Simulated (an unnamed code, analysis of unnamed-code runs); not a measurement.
# MgF2 (P4_2/mnm): V_F (F centre), q = 0

One charge state (0) of a vacancy in MgF2 (P4_2/mnm), run in a cell of 96 host atoms with 1 F taken out.

Main program and level: unnamed code; plane-wave PAW DFT, PBEsol; relaxation and single points of a defect supercell.

### Step 1. Starting point

The cell holds 95 atoms: 32 Mg and 63 F. Its edges and angles: a = 11.116 Å, b = 11.116 Å, c = 13.120 Å, α = 53.8°, β = 53.8°, γ = 72.3°. It derives from MgF2 (space group P4_2/mnm). Nearest the centre at fractional (0.500, 0.500, 0.348): Mg84 at 1.99 Å, Mg75 at 2.00 Å, Mg4 at 2.00 Å, F77 at 2.58 Å, F22 at 2.82 Å, F24 at 2.82 Å, F80 at 2.82 Å, F36 at 2.82 Å.

Known beforehand: the electronic dielectric constant, (2.03, 2.03, 2.06), and the static one, (5.72, 5.72, 4.84), from a response run on this crystal (DFPT, PBEsol) at that run's own cell.

The cell's shortest repeat is 11.1 Å.

The run is spin-polarised, with the moment locked to 1 μB.

### Step 2. Relaxation, PBEsol

Each atom starts 0.05 Å or so off its site in a random direction: a symmetric start keeps its symmetry, and would miss off-centre moves and Jahn–Teller distortions. Forces are taken at the zone centre alone. The electron count is odd, so at least one spin is unpaired; this run locks the moment at 1 μB.

Contents of q0_M1.relax_smeared/input.yaml:

```yaml
crystal:
  lattice:
    - [0.0, 4.6385155, 3.0623508]
    - [4.6385155, 0.0, 3.0623508]
    - [4.6385155, 4.6385155, 0.0]
  atoms:
    - { symbol: Mg, position: [0.0, 0.0, 0.0] }
    - { symbol: Mg, position: [0.5, 0.5, 0.5] }
    - { symbol: Mg, position: [0.25, 0.25, 0.25] }
    - { symbol: Mg, position: [0.75, 0.75, 0.75] }
    - { symbol: F, position: [0.0, 0.0, 0.3033804] }
    - { symbol: F, position: [0.5, 0.5, 0.8033804] }
    - { symbol: F, position: [0.0, 0.0, 0.6966196] }
    - { symbol: F, position: [0.5, 0.5, 0.1966196] }
    - { symbol: F, position: [0.0533804, 0.4466196, 0.75] }
    - { symbol: F, position: [0.5533804, 0.9466196, 0.25] }
    - { symbol: F, position: [0.4466196, 0.0533804, 0.75] }
    - { symbol: F, position: [0.9466196, 0.5533804, 0.25] }
  supercell: [2, 2, 2]
  defects: [{ vacancy: 78 }]
basis:
  ecutwfc: 420
  xc_grid: 2
hamiltonian:
  xc: pbesol
kpoints:
  mp_grid: { grid: [1, 1, 1] }
magnetization:
  spin_polarized: true
  initial_magnetization: 1
  spin_locking: { lock_magnetization: hard }
scf:
  occupations: { method: fermi_dirac, width: 0.01 }
  max_iter: 80
output:
  forces: true
  charged_corrections: { epsilon: [2.03, 2.03, 2.06], static_epsilon: [5.72, 5.72, 4.84] }
relax:
  f_tol: 0.01
  max_steps: 80
  random_displacement: { amplitude: 0.05, seed: 7 }
checkpoint:
  write: "../q0_M1.relax_smeared.run"
  compress: false
  write_wavefunctions: true
  write_every: 100000
```

Command:

```sh
$ dft run input.yaml --threads 4 --pin off --max-ram 14131MiB --backend cpu --events-out ev --progress --plain --runs-dir out
```

Numbers of over 12 decimals in the logs are rounded to 6 here.

The program printed:

```text
[... repeated set-up lines and file paths are left out, and long positions are rounded to six places ...]
Engine: dft, aarch64-unknown-linux-gnu
Pseudopotentials: kind: paw
Pseudopotential: Mg, paw, valence charge 10, recommended cutoff 420 eV (normal), Mg.paw
Pseudopotential: F, paw, valence charge 7, recommended cutoff 420 eV (normal), F.paw
Functional definition: PBEsol
  exchange = pbesol_x
  correlation = pbesol_c
Crystal: 95 atoms, lattice volume = 1054.224 Å³
Basis set: ecut = 420 eV, 20585 PW (Γ), exchange–correlation on 150×150×180 points (8 copies of the dense FFT grid, shifted against one another)
Bands: 476, of which v1, the nominal top of the filled ones, is band 381 counted from 1 (380 counted from 0)
Symmetry: 1 space group operations
k-points: 1
Non-local potential: Mg, projectors of the file, l = 0: 3, l = 1: 2, l = 2: 1
Non-local potential: F, projectors of the file, l = 0: 2, l = 1: 2, l = 2: 1
PAW form: soft (Blöchl's): semilocal exchange-correlation on the pseudo side does not see the compensation charge
PAW frozen core: Mg, regenerated for the run's functional, and the local potential with it (the file was generated under x = pbe(κ = 0.804, μ = 0.219515), c = pbe(β = 0.066725))
PAW frozen core: F, regenerated for the run's functional, and the local potential with it (the file was generated under x = pbe(κ = 0.804, μ = 0.219515), c = pbe(β = 0.066725))
PAW one-centre angular grid: Mg, 110 points (default); XC on 64 Gauss nodes
PAW one-centre angular grid: F, 110 points (default); XC on 64 Gauss nodes
Initial density: superposition of atomic densities (chi_scale 0.1, normalization cell, long waves kept (reshape's long-wave potential 0.40 eV rms))
Starting moments: Σ|m| = 1 μB on 95 of 95 sites
Initial wavefunctions: pseudopotential atomic-orbital guess
Functional: x = pbesol(κ = 0.804, μ = 0.123457), c = pbesol(β = 0.046)
SCF iter   1: F=—  HF=-111806.692111 eV  |F-HF|=—  |Δ(HF+E_count)|=         —  Δρ=5.91e-2 (↑5.83e-2 ↓5.91e-2)  dr2=9.83e1  dr2_m=8.63e-2  M=1.000 μB ∫|m|=1.037 μB  β_m=0.30  ethr=3.10e-3  ⟨swp⟩=6.0  Hψ=3672  notcnv=0  defer=42
preconditioner: auto → Resta (q_TF=auto, 2.584 Å⁻¹)  ε∞=3.0  [insulator: Δε(μ)=2.603 eV  Ē_g=18.127 eV  σ=0.010 eV  W_gap=1.00  n_scr=312 (ndim 8)  ℏωp=25.7 eV  f_vac=0.005  D(μ)=0.00/eV (n_scr^D=0)  ε∞_Penn≈3.0]
spin=Collinear: Resta preconditioning applied to the charge; magnetization (m = ρ↑ − ρ↓) channel mixes plain (no charge-response kernel on spin).
SCF iter   2: F=—  HF=-111782.525845 eV  |F-HF|=—  |Δ(HF+E_count)|=    2.42e1  Δρ=3.45e-2 (↑3.37e-2 ↓3.45e-2)  dr2=3.87e1  dr2_m=4.59e-2  M=1.000 μB ∫|m|=1.030 μB  β_m=0.50  ethr=3.10e-3  ⟨swp⟩=2.5  Hψ=1834  notcnv=0  defer=182
SCF iter   3: F=—  HF=-111770.023329 eV  |F-HF|=—  |Δ(HF+E_count)|=    1.25e1  Δρ=9.77e-3 (↑9.57e-3 ↓9.77e-3)  dr2=4.69e0  dr2_m=4.07e-3  M=1.000 μB ∫|m|=1.018 μB  β_m=0.62  ethr=3.10e-3  ⟨swp⟩=3.0  Hψ=2055  notcnv=0  defer=182
SCF iter   4: F=—  HF=-111768.729023 eV  |F-HF|=—  |Δ(HF+E_count)|=    1.29e0  Δρ=2.25e-3 (↑2.21e-3 ↓2.25e-3)  dr2=2.39e-1  dr2_m=1.74e-4  M=1.000 μB ∫|m|=1.013 μB  β_m=0.71  ethr=6.17e-4  ⟨swp⟩=3.0  Hψ=1487  notcnv=0  defer=183
SCF iter   5: F=—  HF=-111768.749926 eV  |F-HF|=—  |Δ(HF+E_count)|=   2.09e-2  Δρ=7.78e-4 (↑7.72e-4 ↓7.78e-4)  dr2=1.72e-2  dr2_m=5.58e-5  M=1.000 μB ∫|m|=1.014 μB  β_m=0.86  ethr=3.14e-5  ⟨swp⟩=3.5  Hψ=1547  notcnv=0  defer=183
SCF iter   6: F=—  HF=-111768.764570 eV  |F-HF|=—  |Δ(HF+E_count)|=   1.46e-2  Δρ=5.03e-4 (↑5.03e-4 ↓5.03e-4)  dr2=5.86e-3  dr2_m=7.97e-7  M=1.000 μB ∫|m|=1.013 μB  β_m=0.70  ethr=2.26e-6  ⟨swp⟩=3.0  Hψ=1287  notcnv=0  defer=183
SCF iter   7: F=—  HF=-111768.763557 eV  |F-HF|=—  |Δ(HF+E_count)|=   1.01e-3  Δρ=8.26e-5 (↑7.98e-5 ↓8.26e-5)  dr2=1.56e-4  dr2_m=7.59e-7  M=1.000 μB ∫|m|=1.013 μB  β_m=0.85  ethr=7.69e-7  ⟨swp⟩=2.0  Hψ=1282  notcnv=0  defer=183
SCF iter   8: F=—  HF=-111768.765020 eV  |F-HF|=—  |Δ(HF+E_count)|=   1.46e-3  Δρ=1.67e-5 (↑1.64e-5 ↓1.67e-5)  dr2=7.95e-6  dr2_m=2.80e-8  M=1.000 μB ∫|m|=1.013 μB  β_m=0.86  ethr=2.05e-8  ⟨swp⟩=2.0  Hψ=1459  notcnv=0  defer=183
SCF iter   9: F=—  HF=-111768.765025 eV  |F-HF|=—  |Δ(HF+E_count)|=   5.70e-6  Δρ=1.16e-5 (↑1.16e-5 ↓1.16e-5)  dr2=3.15e-6  dr2_m=3.74e-9  M=1.000 μB ∫|m|=1.013 μB  β_m=0.73  ethr=3.29e-10  ⟨swp⟩=3.0  Hψ=2228  notcnv=0
SCF iter  10: F=-111768.765025 eV  HF=-111768.765025 eV  |F-HF|=2.16e-7  |Δ(HF+E_count)|=   5.01e-7  Δρ=2.33e-6 (↑2.25e-6 ↓2.33e-6)  dr2=1.73e-7  dr2_m=2.15e-9  M=1.000 μB ∫|m|=1.013 μB  ethr=3.29e-10  ⟨swp⟩=3.0  Hψ=2226  notcnv=0
SCF 1 converged in 10 iterations: F = -111768.765025 eV  dr2 = 1.73e-7
  greatest PAW one-centre occupation: 1.000 electrons in one spin orbital (limit 2), on the Mg atom at site 73 (counted from 0), in its partial waves of l = 0
relax step   1: F+E_penalty+E_count = -111768.76502508 eV  Δ(F+E_penalty+E_count) = +0.000e0 eV  max|allowed force component| = 1.326e0 eV/Å  Δτ_max = 0.0000 Å  (10 SCF iters, dr2 threshold 2.50e-6 eV, accepted)
[... the SCF cycles and remarks between the steps are left out from here to the last step ...]
relax step   2: F+E_penalty+E_count = -111769.31799831 eV  Δ(F+E_penalty+E_count) = -5.530e-1 eV  max|allowed force component| = 8.541e-1 eV/Å  Δτ_max = 0.0403 Å  (4 SCF iters, dr2 threshold 1.00e-4 eV, accepted)
relax step   3: F+E_penalty+E_count = -111769.82030732 eV  Δ(F+E_penalty+E_count) = -5.023e-1 eV  max|allowed force component| = 1.779e-2 eV/Å  Δτ_max = 0.0471 Å  (6 SCF iters, dr2 threshold 4.56e-5 eV, accepted)
relax step   4: F+E_penalty+E_count = -111769.82030892 eV  Δ(F+E_penalty+E_count) = -1.602e-6 eV  max|allowed force component| = 1.768e-2 eV/Å  Δτ_max = 0.0000 Å  (4 SCF iters, accepted)
SCF iter   1: F=—  HF=-111769.820513 eV  |F-HF|=—  |Δ(HF+E_count)|=         —  Δρ=3.17e-4 (↑3.07e-4 ↓3.17e-4)  dr2=1.69e-3  dr2_m=5.38e-6  M=1.000 μB ∫|m|=1.015 μB  β_m=0.30  ethr=4.05e-6  ⟨swp⟩=6.0  Hψ=2592  notcnv=0  defer=180
SCF iter   2: F=—  HF=-111769.820320 eV  |F-HF|=—  |Δ(HF+E_count)|=   1.93e-4  Δρ=2.23e-4 (↑2.16e-4 ↓2.23e-4)  dr2=8.53e-4  dr2_m=2.60e-6  M=1.000 μB ∫|m|=1.015 μB  β_m=0.65  ethr=2.22e-7  ⟨swp⟩=2.0  Hψ=1102  notcnv=0  defer=180
SCF iter   3: F=—  HF=-111769.820163 eV  |F-HF|=—  |Δ(HF+E_count)|=   1.57e-4  Δρ=1.69e-5 (↑1.66e-5 ↓1.69e-5)  dr2=6.26e-6  dr2_m=2.32e-8  M=1.000 μB ∫|m|=1.015 μB  β_m=0.70  ethr=1.12e-7  ⟨swp⟩=2.0  Hψ=1539  notcnv=0  defer=180
SCF iter   4: F=—  HF=-111769.821329 eV  |F-HF|=—  |Δ(HF+E_count)|=   1.17e-3  Δρ=8.54e-6 (↑8.52e-6 ↓8.54e-6)  dr2=1.53e-6  dr2_m=4.23e-9  M=1.000 μB ∫|m|=1.015 μB  β_m=0.69  ethr=8.23e-10  ⟨swp⟩=2.0  Hψ=1533  notcnv=0  defer=180
SCF iter   5: F=—  HF=-111769.821329 eV  |F-HF|=—  |Δ(HF+E_count)|=   1.18e-7  Δρ=1.85e-6 (↑1.83e-6 ↓1.85e-6)  dr2=1.01e-7  dr2_m=3.00e-10  M=1.000 μB ∫|m|=1.015 μB  β_m=0.76  ethr=2.01e-10  ⟨swp⟩=2.0  Hψ=1467  notcnv=0  defer=180
SCF iter   6: F=-111769.821329 eV  HF=-111769.821329 eV  |F-HF|=2.66e-9  |Δ(HF+E_count)|=   3.27e-8  Δρ=4.67e-7 (↑4.67e-7 ↓4.65e-7)  dr2=8.38e-9  dr2_m=2.49e-11  M=1.000 μB ∫|m|=1.015 μB  ethr=1.31e-11  ⟨swp⟩=3.0  Hψ=2353  notcnv=0
SCF 5 converged in 6 iterations: F = -111769.821329 eV  dr2 = 8.38e-9
relax step   5: F+E_penalty+E_count = -111769.82132878 eV  Δ(F+E_penalty+E_count) = -1.020e-3 eV  max|allowed force component| = 9.710e-3 eV/Å  Δτ_max = 0.0091 Å  (6 SCF iters, accepted)
NSCF: frozen V_eff on 1 k-points
the band table was solved once a step of the walk had ended and its energy, with any forces and stress, was formed, with the checks that follow a solve (3470 applications of the Hamiltonian). They found nothing against the state; [...]
SCF converged after 6 iterations
Stability checked in part: among states of this total moment the steps that led to this state did not find it unstable. No probe was made; neither looks for a lower state of another moment (fixed_total_moment; see scf.lower_state_search)
Magnetization: 1.0000 μB (381.0000 up, 380.0000 down)
Absolute magnetization: 1.0152 μB (∫|ρ↑−ρ↓|, with the PAW one-centre terms)
Spin contamination: 0.0009 ħ² per cell (⟨S²⟩ above its minimum at these occupations)
Per-site moments (μB) at R_I (Å): [(0.000132138, 0.820754), (0.000146389, 0.820026), (0.000166659, 0.821279), [... 92 left out ...]
Free energy (F): -111769.821329 eV
Harris-Foulkes:  -111769.821329 eV  (|F-HF|=2.66e-9)
Internal energy: -111769.821329 eV  (E = F + TS)
E sigma→0 (E₀):  -111769.821329 eV
Fermi energy:    7.921989 (↑ 8.342614, ↓ 5.363287) eV
--- Per-component energies (eV) ---
  E_band       = -13173.844307
  E_kinetic    = 15536.563809
  E_local      = -85260.880044  (includes V_loc(G=0)·N_el)
  E_nonlocal   = 7712.976784
  E_hartree    = 30741.434057
  E_xc         = -5914.981980
  E_vxc        = -7637.248968  (∫ρ·V_xc dr)
  E_paw        = -21211.237493  (= ΣΔE_a)
  E_vpaw       = -5008.251238  (= ΣTr[D̂ρ^β])
  E_aug_tail   = 0.129858  (compensation charges beyond the density's cutoff)
  E_ewald      = -53378.383799
  E_core_change = 4.557479  (= ΣΔE_core)
  E_smearing   = -0.000000  (= −TS)
  E_closure    = 0.000000  (closes the sum)
  Σ components = -111769.821329   (vs F -111769.821329, Δ=0.00e0)
--- Forces (eV/Å), atoms counted from 1 ---
  atom   1  Mg     0.00101626     0.00062877    -0.00011131
  atom   2  Mg    -0.00112850    -0.00061984    -0.00090157
  [... 1 atom left out ...]
  atom   4  Mg    -0.00494776    -0.00552601    -0.00910968
  [... 17 atoms left out ...]
  atom  22  F     -0.00212538     0.00044933     0.00280380
  [... 1 atom left out ...]
  atom  24  F      0.00027000    -0.00172043     0.00244831
  [... 11 atoms left out ...]
  atom  36  F     -0.00256529     0.00248653    -0.00197774
  [... 20 atoms left out ...]
  atom  57  F      0.00278648    -0.00139535     0.00236617
  atom  58  F      0.00334888    -0.00213205    -0.00211097
  [... 16 atoms left out ...]
  atom  75  Mg    -0.00446093    -0.00611205     0.00970987
  [... 1 atom left out ...]
  atom  77  F      0.00385424     0.00419353    -0.00000238
  [... 2 atoms left out ...]
  atom  80  F     -0.00222678     0.00026897    -0.00260868
  [... 3 atoms left out ...]
  atom  84  Mg     0.00707632     0.00775847    -0.00057947
  [... 11 atoms left out ...]
  max |Σ_I F_I| component: 1.88e-5 eV/Å
--- Band table (eV) ---
  k-point 0 ↑: bands = ["-68.4403", "-68.4046", "-68.4037", "-68.2995", [... 468 left out ...] "17.7241", "17.7334", "17.7437", "17.7464"]
  k-point 0 ↓: bands = ["-68.4202", "-68.3840", "-68.3831", "-68.2985", [... 468 left out ...] "17.7529", "17.7533", "17.7599", "17.8111"]
--- Relaxed structure (5 steps of the walk, 5 accepted, 0 SCFs on fresh bases) ---
  F+E_penalty+E_count = -111769.82132878 eV   max|allowed force component| = 9.710e-3 eV/Å
  atoms:
    - { symbol: Mg, position: [-0.000374, 0.000328, 5.846313687226545e-6] }
    - { symbol: Mg, position: [0.249499, 0.250222, 0.249921] }
    [... 1 atom left out ...]
    - { symbol: Mg, position: [0.372648, 0.373344, 0.376661] }
    [... 17 atoms left out ...]
    - { symbol: F, position: [0.276471, 0.473733, 0.624319] }
    [... 1 atom left out ...]
    - { symbol: F, position: [0.473048, 0.277201, 0.624302] }
    [... 11 atoms left out ...]
    - { symbol: F, position: [0.473478, 0.777339, 0.125015] }
    [... 20 atoms left out ...]
    - { symbol: F, position: [0.525778, 0.223305, 0.375844] }
    - { symbol: F, position: [0.776659, 0.474159, 0.124987] }
    [... 16 atoms left out ...]
    - { symbol: Mg, position: [0.626613, 0.627278, 0.122714] }
    [... 1 atom left out ...]
    - { symbol: F, position: [0.499613, 0.500336, 0.154006] }
    [... 2 atoms left out ...]
    - { symbol: F, position: [0.526213, 0.723478, 0.374576] }
    [... 3 atoms left out ...]
    - { symbol: Mg, position: [0.499615, 0.500347, 0.500794] }
    [... 11 atoms left out ...]
```

Wall time 2 min (4 threads of Arm Neoverse V1, shared host); peak memory 3.1 GiB.

The steps of the relaxation:

```tsv
step	energy less that of the first step (eV)	largest force component (eV/Å)
1	0.0000	1.3263
2	-0.5530	0.8541
3	-1.0553	0.0178
4	-1.0553	0.0177
5	-1.0563	0.0097
```

The atoms that moved most (Å, from the sites as typed, ahead of the random displacement, the mean shift of all atoms taken out):

```tsv
atom	dx	dy	dz	length
F77	0.021	0.021	0.000	0.029
Mg4	-0.004	-0.004	-0.024	0.025
Mg75	-0.004	-0.004	0.024	0.025
F79	-0.002	-0.002	0.020	0.020
F20	-0.002	-0.002	-0.020	0.020
F54	-0.008	0.009	0.000	0.012
F30	0.009	-0.008	0.000	0.012
F6	-0.003	-0.004	-0.010	0.011
```

The largest force component ends at 0.0097 eV/Å, within the tolerance of 0.01 eV/Å. The energy fell by 1.06 eV, counted from the randomly displaced start.

Neighbours of the ideal centre at the end:

```tsv
atom	distance (Å)
Mg84	2.000
Mg75	2.023
Mg4	2.024
F77	2.550
F82	2.814
F24	2.814
F80	2.818
F22	2.819
F58	2.819
F57	2.819
F36	2.825
F35	2.826
```

(Continued in part 2 of 2.)

[Logs are printed without paths, hosts, clocks, repeated set-up lines and the standing remarks that a program may print on its own settings, such as how far it seeks lower states.]

[Hosts, paths, dates, database ids (printed as entryN), source tags and the programs' standing remarks are cut or masked in the printed files.]

[A defect's name tells the site on which it was built; relaxed atoms can leave that site.]

[For some hosts the program warned that the k-mesh of the response run may be too coarse for force constants and the static dielectric constant; such warnings are not shown here.]
